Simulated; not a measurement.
# Al_i (6-fold void) (+3) in a 72-atom cell of AlGaN2 (P3m1), part 2 of 2

How does the lattice of AlGaN2 (P3m1) respond to Al_i (6-fold void) at charge +3, and which states lie at the filling edge? The model is a cell of 72 host atoms with 1 Al put in.

Plane-wave PAW DFT, PBEsol and r2SCAN; relaxation and single points of a defect supercell at fixed charge in a uniform background.

So far: Starting point; Relaxation, PBEsol.

### 3. Single point

Level of this step: plane-wave PAW DFT, PBEsol; single point of a charged defect supercell on the structure relaxed with PBEsol.

The relaxed structure is kept and the sampling changed to a 2×2×2 shifted mesh. This run also reports how far each state near the gap is spread.

The sampling is now a 2×2×2 shifted mesh.

qp3.point/input.yaml reads:

```yaml
crystal:
  checkpoint: "../qp3.relax.run"
  host: checkpoint
total_charge: 3
basis:
  ecutwfc: 420
  xc_grid: 2
hamiltonian:
  xc: pbesol
kpoints:
  mp_grid: { grid: [2, 2, 2], shift: [0.5, 0.5, 0.5] }
scf:
  occupations: { method: fermi_dirac, width: 0.01 }
  max_iter: 60
output:
  forces: true
  eigenvalues: true
  charged_corrections:
    epsilon: [5.11, 5.11, 5.28]
    static_epsilon: [9.11, 9.11, 10.27]
    defect_position: [0.111111, 0.222222, 0.152244]
  eigenstates: { localisation: true }
  populations: true
  band_densities: [{ bands: [v1, v1] }, { bands: [c1, c1] }]
  write_density: true
  write_potential: true
  volumetric_format: npy
checkpoint:
  read: "../qp3.relax.run"
  write: "../qp3.point.run"
  compress: false
  write_wavefunctions: false
  write_every: 100000
```

Launch:

```bash
dft run input.yaml --threads 4 --pin off --max-ram 7536MiB --backend cpu --events-out ev --progress --plain --runs-dir out
```

Numbers of over 12 decimals in the logs are rounded to 6 here.

The log of the run:

```text
[...]
crystal.checkpoint: the structure is that of <dir>, a `relax` run, at its step 8: its result, under pbesol at a charge of 3 e; 73 atoms read, 0 with a starting moment; crystal.structure_sha256 for this input is
[...]
Crystal: 73 atoms, lattice volume = 786.622 Å³
Basis set: ecut = 420 eV, 15335 PW (Γ), exchange–correlation on 128×128×144 points (8 copies of the dense FFT grid, shifted against one another)
Bands: 307, of which v1, the nominal top of the filled ones, is band 234 counted from 1 (233 counted from 0)
Symmetry: 1 space group operations
[...]
k-points: 4 of 8 (time reversal used)
[...]
Stability of the state it starts from, as read at its close in the unpolarized treatment: not read negative (Ritz values of 1 − χ₀K, real part plus size of imaginary part, from 1.1 to 1.6, by its mixing steps under no symmetry)
[...]
iter 1 solved again at ethr=6.46e-6 eV; its pass at ethr=3.10e-3 eV (dr2=3.02e-2 eV) is discarded
[...]
SCF iter   7: F=-91069.638088 eV  HF=-91069.638088 eV  |F-HF|=2.42e-9  |Δ(HF+E_count)|=   4.46e-8  Δρ=1.08e-6  dr2=1.03e-8  ethr=2.14e-11  ⟨swp⟩=10.8  Hψ=6889  notcnv=0
SCF 1 converged in 7 iterations: F = -91069.638088 eV  dr2 = 1.03e-8
[...]
SCF converged after 7 iterations
Free energy (F): -91069.638088 eV
[...]
Internal energy: -91069.638088 eV  (E = F + TS)
E sigma→0 (E₀):  -91069.638088 eV
Fermi energy:    10.275485 eV
[...]
--- Forces (eV/Å), atoms counted from 1 ---
  atom   1  Al     0.03126078    -0.01947797     0.00355868
  atom   2  Ga    -0.00869444     0.00592026     0.01782159
  atom   3  N     -0.07506848     0.04154946    -0.00651467
  atom   4  N      0.00368235     0.01177796     0.01213645
  [... 5 atoms left out ...]
  atom  10  Ga    -0.00092910    -0.03083734     0.01033194
  atom  11  N     -0.00930035    -0.01701477    -0.00098026
  atom  12  N      0.04094924    -0.02489665    -0.01657889
  [... 23 atoms left out ...]
  atom  36  N     -0.00920480    -0.01218434     0.01174642
  [... 13 atoms left out ...]
  atom  50  Ga     0.02795241     0.01668697     0.01052488
  atom  51  N      0.00636722     0.01729391     0.00241340
  [... 21 atoms left out ...]
  atom  73  Al    -0.02697533     0.01665858    -0.00917567
  max |Σ_I F_I| component: 1.30e-4 eV/Å
[...]
F Makov-Payne    = n/a  (the rows are of the electrons' constant alone; dft place-levels tells what screens the charge)
[...]
--- Band table (eV) ---
[...]
[... further k-points left out ...]
--- Löwdin populations: 73 sites ---
  site symbol       q [e]
     0     Al      1.8793
     1     Ga     12.2489
     2      N      5.8918
     3      N      5.7507
  [... 5 atoms left out ...]
     9     Ga     12.2490
    10      N      5.8919
    11      N      5.7505
  [... 23 atoms left out ...]
    35      N      5.7507
  [... 13 atoms left out ...]
    49     Ga     12.2490
    50      N      5.8920
  [... 21 atoms left out ...]
    72     Al      1.9062
  spilling = 0.003986 (of n_electrons = 468.000000)
--- Band densities, each state counted as filled ---
  window                                       electrons  max residual (eV)  cut levels
  bands: [v1, v1]                               2.000000             3.3e-9           0
  bands: [c1, c1]                               2.000000             7.9e-5           0
```

The job ended after 83 s (4 threads of Arm Neoverse V1, shared host; peak memory 4.3 GiB; 5.4 min of CPU time).

Under PBEsol at a 2×2×2 shifted mesh the largest force component on this structure is 0.08 eV/Å.

States next to the filling edge at the first k-point, on the run's own zero (eigenstates.tsv). The participation number counts the atoms that a state is spread over, of 73; bands count from 0.

| spin | band | energy (eV) | occupation | participation | largest share on | share |
| --- | --- | --- | --- | --- | --- | --- |
| both | 228 | 7.996 | 2.00 | 31.2 | N68 | 0.08 |
| both | 229 | 8.063 | 2.00 | 39.2 | N48 | 0.06 |
| both | 230 | 8.120 | 2.00 | 32.2 | N64 | 0.06 |
| both | 231 | 8.166 | 2.00 | 35.1 | N32 | 0.07 |
| both | 232 | 8.290 | 2.00 | 34.8 | N24 | 0.07 |
| both | 233 | 8.426 | 2.00 | 22.5 | N72 | 0.09 |
| both | 234 | 12.451 | 0.00 | 31.7 | Al73 | 0.10 |
| both | 235 | 12.837 | 0.00 | 36.4 | Al73 | 0.10 |
| both | 236 | 12.994 | 0.00 | 54.5 | Al13 | 0.04 |
| both | 237 | 13.108 | 0.00 | 48.3 | Al73 | 0.05 |
| both | 238 | 13.286 | 0.00 | 47.4 | Ga2 | 0.06 |

Under PBEsol at the first k-point of a 2×2×2 shifted mesh, the highest filled state is spread over 23 of 73 atoms, and the lowest empty one, 4.02 eV above it, is spread over 32 of 73 atoms.

Valence electrons by atom (Löwdin), nearest atoms first, with the excess over far atoms of the same element, which can also hold differences between inequivalent host sites (the log counts sites from 0):

```csv
atom,distance from the centre (Å),electrons,excess
Al73,0.06,1.906,0.029
N51,1.94,5.892,0.053
N11,1.94,5.892,0.053
N3,1.95,5.892,0.053
Ga50,2.34,12.249,0.014
Ga2,2.35,12.249,0.014
Ga10,2.35,12.249,0.014
N4,2.37,5.751,-0.089
```

Smooth density of the highest filled band in the ac plane at fractional y = 0.222, through the centre, with atoms of Al within 0.45 Å of it.

Ten steps, logarithmic in the rise over the least value, from '_' (0.00 × 1e-2 Å⁻³) to '@' (2.30 × 1e-2 Å⁻³), each cell a mean:
```
____________....____________........__________......
--..______::------::..____..--====--::..____..::----
++--..__..==++**++==::____--++####**==::____--++****
**==::__--++##%%##++--....==##@@@@%%**--....==##%%%%
##++::__--**%%@@%%**--....++%%@@@@%%**--..::++##@@%%
**==..__::++######++--....==##%%%%##++--__..==**####
==::..__..--==++==--..____::==++**++--..____::==++++
..________....::....________..::::::..________..::::
____________________________....::::..____________..
::..______::------::______::--++++==::______..::----
==..____..--==++++--..__..--++**##**--..__..::==++++
--..____..--==++==--..__..::==****++--____..--==++++
::______....::--::..______..::------..____..::::----
______________________________......________________
..____________..____________..::::::..__________....
::..______..::::::..______..::====--::________..::--
::..______..::::::..______..--====--::________..::--
..________..::....________..::----::..________......
____________________________........________________
____________________________________________________
..__________......__________....::..______________..
::..______..::::::..______..::====--..________..::::
::..______..::--::..______..--++++==::______..::::--
..________....::..________..::====--..________..::..
```
Columns run along a (9.4 Å), rows up along c (10.2 Å). Atoms in or near the plane, at fractional coordinates: Al at (0.11, 0.15).

Smooth density of the lowest empty band in the ac plane at fractional y = 0.222, through the centre, with atoms of Al within 0.45 Å of it.

Ten even steps from '0' (0.000 Å⁻³) to '9' (0.067 Å⁻³), each cell a mean:
```
00000000000000000000000000
00000000000000000000000000
00000000000000000000000000
00000000000000000000000000
00000000000000000000000000
00000000000000000000000000
00000000000000000000000000
00000000000000000000000000
00000000000000000000000000
00000000000000000000000000
00000000000000000000000000
00000000000000000000000000
00000000000000000000000000
00000000000000000000000000
00000000000000000000000000
00000000000000000000000000
01121000000000000000000000
14775200000000000000000000
47998410000000000000000001
34334310000000000000000001
01111100000000000000000000
00000000000000000000000000
00000000000000000000000000
00000000000000000000000000
```
Columns run along a (9.4 Å), rows up along c (10.2 Å). Atoms in or near the plane, at fractional coordinates: Al at (0.11, 0.15).

Valence density in the ac plane at fractional y = 0.222, through the centre, with atoms of Al within 0.45 Å of it. It is the smooth field of the valence electrons, not physical close to the nuclei.

Values in e/Å³, 13 rows by 16 columns, each cell a mean:
```
0.12 0.06 0.06 0.13 0.21 0.15 0.07 0.05 0.10 0.20 0.19 0.10 0.05 0.08 0.16 0.20
0.14 0.05 0.05 0.15 0.28 0.20 0.07 0.05 0.11 0.27 0.26 0.10 0.05 0.08 0.21 0.28
0.28 0.08 0.09 0.31 0.67 0.42 0.12 0.07 0.21 0.61 0.57 0.19 0.07 0.14 0.46 0.65
0.20 0.07 0.07 0.23 0.45 0.29 0.09 0.06 0.15 0.39 0.35 0.13 0.06 0.11 0.33 0.44
0.12 0.05 0.05 0.13 0.23 0.16 0.06 0.04 0.10 0.23 0.21 0.09 0.04 0.07 0.18 0.22
0.24 0.08 0.09 0.28 0.57 0.36 0.11 0.07 0.20 0.54 0.50 0.17 0.07 0.13 0.41 0.55
0.20 0.08 0.08 0.23 0.41 0.28 0.10 0.07 0.15 0.34 0.32 0.14 0.07 0.12 0.31 0.40
0.11 0.05 0.05 0.12 0.20 0.14 0.06 0.04 0.09 0.17 0.17 0.08 0.04 0.07 0.15 0.20
0.25 0.08 0.09 0.28 0.56 0.36 0.11 0.06 0.17 0.47 0.45 0.15 0.06 0.12 0.39 0.55
0.31 0.15 0.16 0.35 0.59 0.39 0.12 0.08 0.21 0.60 0.55 0.19 0.07 0.14 0.43 0.57
0.22 0.10 0.11 0.23 0.23 0.14 0.06 0.05 0.11 0.24 0.23 0.10 0.05 0.07 0.15 0.23
0.37 0.13 0.15 0.40 0.48 0.23 0.07 0.05 0.14 0.35 0.33 0.12 0.05 0.08 0.27 0.49
0.36 0.16 0.18 0.41 0.63 0.35 0.11 0.08 0.21 0.54 0.49 0.18 0.08 0.12 0.40 0.63
```
Columns run along a (9.4 Å), rows up along c (10.2 Å). Atoms in or near the plane, at fractional coordinates: Al at (0.11, 0.15).

### 4. Single point on the relaxed structure, r2SCAN

r2SCAN on the same structure is run to see how far the result rests on the functional, though not on the errors that semilocal functionals share; the sampling changes too, to one point at (¼, ¼, ¼), so differences hold both changes. This run also reports how far each state near the gap is spread.

The sampling is now one point at (¼, ¼, ¼).

qp3.r2scan/input.yaml, as its differences from qp3.point/input.yaml of step 3:

```diff
@@ -5,8 +5,8 @@
 basis:
-  ecutwfc: 420
+  ecutwfc: 500
   xc_grid: 2
 hamiltonian:
-  xc: pbesol
+  xc: r2scan
 kpoints:
-  mp_grid: { grid: [2, 2, 2], shift: [0.5, 0.5, 0.5] }
+  mp_grid: { grid: [1, 1, 1], shift: [0.25, 0.25, 0.25] }
 scf:
@@ -28,4 +28,3 @@
 checkpoint:
-  read: "../qp3.relax.run"
-  write: "../qp3.point.run"
+  write: "../qp3.r2scan.run"
   compress: false
```

The log of the run:

```text
[...]
Crystal: 73 atoms, lattice volume = 786.622 Å³
Basis set: ecut = 500 eV, 20017 PW (Γ), exchange–correlation on 144×144×150 points (8 copies of the dense FFT grid, shifted against one another)
Bands: 307, of which v1, the nominal top of the filled ones, is band 234 counted from 1 (233 counted from 0)
Symmetry: 1 space group operations
[...]
k-points: 1
[...]
SCF iter   1: F=—  HF=-92456.153869 eV  |F-HF|=—  |Δ(HF+E_count)|=         —  Δρ=2.94e-2  dr2=5.00e0  dr2_τ=4.42e0  ethr=1.77e-3  ⟨swp⟩=6.0  Hψ=1129  notcnv=0  defer=55
[...]
SCF iter  10: F=-92455.843627 eV  HF=-92455.843627 eV  |F-HF|=3.69e-8  |Δ(HF+E_count)|=   2.58e-8  Δρ=2.41e-6  dr2=3.35e-8  dr2_τ=4.12e-9  ethr=2.14e-11  ⟨swp⟩=18.0  Hψ=2806  notcnv=0
SCF 1 converged in 10 iterations: F = -92455.843627 eV  dr2 = 3.35e-8
[...]
SCF converged after 10 iterations
Free energy (F): -92455.843627 eV
[...]
[... 13 atoms left out ...]
  atom  50  Ga    -0.00781709    -0.00465864     0.03226977
  atom  51  N      0.09300809     0.05210032    -0.00685940
  [... 21 atoms left out ...]
  atom  73  Al    -0.00081982     0.00174680    -0.11623755
  max |Σ_I F_I| component: 4.99e-2 eV/Å
[...]
--- Band table (eV) ---
[...]
--- Löwdin populations: 73 sites ---
  site symbol       q [e]
     0     Al      1.8125
     1     Ga     12.1805
     2      N      5.9579
     3      N      5.8165
  [... 5 atoms left out ...]
     9     Ga     12.1832
    10      N      5.9564
    11      N      5.8170
  [... 23 atoms left out ...]
    35      N      5.8164
  [... 13 atoms left out ...]
    49     Ga     12.1832
    50      N      5.9566
  [... 21 atoms left out ...]
    72     Al      1.8468
  spilling = 0.004319 (of n_electrons = 468.000000)
--- Band densities, each state counted as filled ---
  window                                       electrons  max residual (eV)  cut levels
  bands: [v1, v1]                               2.000000             2.6e-9           0
  bands: [c1, c1]                               2.000000             1.3e-4           0
[key lines of the parts left out:]
Fermi energy:    10.572389 eV
```

Elapsed: 41 s, on 4 threads; peak memory 2 GiB; 2.7 min of CPU time.

Under r2SCAN at one point at (¼, ¼, ¼) the largest force component on this structure is 0.13 eV/Å, so it isn't at rest in these settings.

Under r2SCAN at one point at (¼, ¼, ¼), the highest filled state is spread over 21 of 73 atoms, and the lowest empty one, 4.58 eV above it, is spread over 33 of 73 atoms.

Smooth density of the highest filled band in the ac plane at fractional y = 0.222, through the centre, with atoms of Al within 0.45 Å of it.

Ten steps, logarithmic in the rise over the least value, from '0' (0.00 × 1e-2 Å⁻³) to '9' (1.74 × 1e-2 Å⁻³), each cell a mean:
```
11000111110001222110000111
43100002332000024542000134
65300025654100157764100257
86310147875201379985201378
86411148985201479985101379
75311246774102468874102357
53200234543101345653001234
21000012221000122321000112
00000000000001110000000000
10001343200013555210012331
21013465420024677520024554
21013455420024676421124564
10012333210013444210023443
00000110000000111110001111
21000001110000024421000012
42100012320000245541000134
42000013320000245531000134
21000011110000233320000012
00000000000000111100000000
00000000000000000000000000
00000000000000111000000000
10001222100002344210001222
21001233210012566420002343
10001233200012455310001333
```
Columns run along a (9.4 Å), rows up along c (10.2 Å). Atoms in or near the plane, at fractional coordinates: Al at (0.11, 0.15).

From the caveats of place-levels on the PBEsol run of this state at a 2×2×2 shifted mesh, each cut to its opening words:

- charge +3: it parts from the run at its places by a charge that spreads by about 2.6 Å along one vector (1.4 Å or more is wide), by its potential at epsilon [5.11, 5.11, [...]
- charge +3: its alignment with the host at atomic sites is doubtful: the mean over the far sites moves by -0.0692 eV from their farther parts to their nearer, more than [...]
- charge +3: its displacements don't fall off away from the defect: farther atoms stand 0.047 Å off the host's places

### 5. Summary of results

| Property | Result |
| --- | --- |
| charge | +3 |
| total moment | none, the run has no spin polarisation |
| energy gained in the first finished relaxation of this state as set up | 7.26 eV, from the start as set up |
| largest displacement from the places given at the start (PBEsol) | 0.30 Å |
| neighbours of Al73 (PBEsol) | N 1.91, N 1.91, N 1.91, Ga 2.37, Ga 2.38, Ga 2.38, N 2.41, N 2.41, N 2.43 Å |
| highest filled state at the first k-point (PBEsol, 2×2×2 shifted mesh) | spread over 23 of 73 atoms |
| lowest empty state at the first k-point (PBEsol, 2×2×2 shifted mesh) | 4.02 eV above it, spread over 32 of 73 atoms |
| highest filled state at the first k-point (r2SCAN, one point at (¼, ¼, ¼)) | spread over 21 of 73 atoms |
| lowest empty state at the first k-point (r2SCAN, one point at (¼, ¼, ¼)) | 4.58 eV above it, spread over 33 of 73 atoms |

**Reading.** At charge +3 the cell relaxes by 7.26 eV from its start (a figure that depends in part on that start) in its first finished relaxation; after the last one (PBEsol) atoms stand up to 0.30 Å from the places given at the start; at the first k-point (PBEsol, 2×2×2 shifted mesh) the highest filled state is spread over 23 of 73 atoms and the lowest empty one lies 4.02 eV above it. place-levels (PBEsol) holds charge +3 at 0 μB, and puts (+3/+2) at 2.05 eV (no change of the lowest state) above the valence top, with a gap of 2.82 eV. The energy fell by 7.264 eV from the randomly displaced start; against the sites as typed, Ga2 ends farthest off, by 0.30 Å, once the mean shift is taken out. Against a neutral run at the same places, place-levels reads the difference in charge as wide (2.64 Å where it is widest against the cell, wide from 1.42 Å); the carrier so read can be that of either run. Keep in mind (PBEsol results): PBEsol makes the gap too small and tends to spread out bound carriers.

[Logs are printed without paths, hosts, clocks, repeated set-up lines and the standing remarks that a program may print on its own settings, such as how far it seeks lower states.]

[Hosts, paths, dates, database ids (printed as entryN), source tags and the programs' standing remarks are cut or masked in the printed files.]

[A defect's name tells the site on which it was built; relaxed atoms can leave that site.]

[For some hosts the program warned that the k-mesh of the response run may be too coarse for force constants and the static dielectric constant; such warnings are not shown here.]
